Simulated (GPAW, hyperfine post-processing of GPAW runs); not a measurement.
# LiMnF4: isotropic lines and sites in a paramagnetic 7Li spectrum

Calculated values: DFT, revPBE+U, plane-wave PAW, GPAW setups, collinear spin, scalar-relativistic (GPAW), contact and point-dipole shifts scaled to 320 K with Θ = 0 K (a pure Curie law); spin-only moments, above the ordering temperature.

```
Mn F Li
1.0
     5.07609    0.00000    0.00000
     0.01388    5.32781    0.00000
     1.87123    2.62067    5.45020
Mn F Li
2 8 2
Direct
  0.50000 0.50000 0.50000
  0.00000 0.00000 0.50000
  0.49849 0.77607 0.19410
  0.35909 0.21434 0.35668
  0.99880 0.02366 0.19519
  0.85768 0.42370 0.35833
  0.14232 0.57630 0.64167
  0.00120 0.97633 0.80481
  0.64091 0.78566 0.64332
  0.50151 0.22393 0.80590
  0.74399 0.13722 0.00634
  0.25601 0.86278 0.99366
```

7Li MAS at 9.4 T (155.6 MHz), 62.5 kHz, 320 K; contact and dipolar shift alone, no orbital or quadrupolar part; lines under 1.5 % of the strongest are left out. NMR lines, with heights relative to the strongest:

```
position (ppm)  intensity
       -1078.4        2.3
        -676.6         19
        -274.8        100
         127.0         82
         528.7         35
         930.5         36
        1332.3        8.7
        1734.1        2.5
```

**Question.** Which lines are isotropic ones rather than spinning sidebands, and which Li atoms give them?

Sidebands are spaced by 402 ppm (the spinning rate over the resonance of 155.6 MHz). An isotropic line need not be the tallest: it is the area-weighted centre of its own family of sidebands, and the one that stays put when the rate is changed. Isotropic shifts: 127 ppm for atom 11 and the 1 atom equivalent to it (4 Mn through links of 125° (2) and 135 to 138° (2)), reduced anisotropy 1202 ppm.

Measured cost: 2.7 min on 4 MPI ranks of Arm Neoverse V1, shared host (GPAW, SCF, revPBE+U, spin-polarised, LiMnF4, 12 atoms, k-mesh 4×4×4, cutoff 500 eV).

[Logs are printed without paths, hosts, clocks, repeated set-up lines and the standing remarks that a program may print on its own settings, such as how far it seeks lower states.]

[Hosts, paths, dates, database ids (printed as entryN), source tags and the programs' standing remarks are cut or masked in the printed files.]
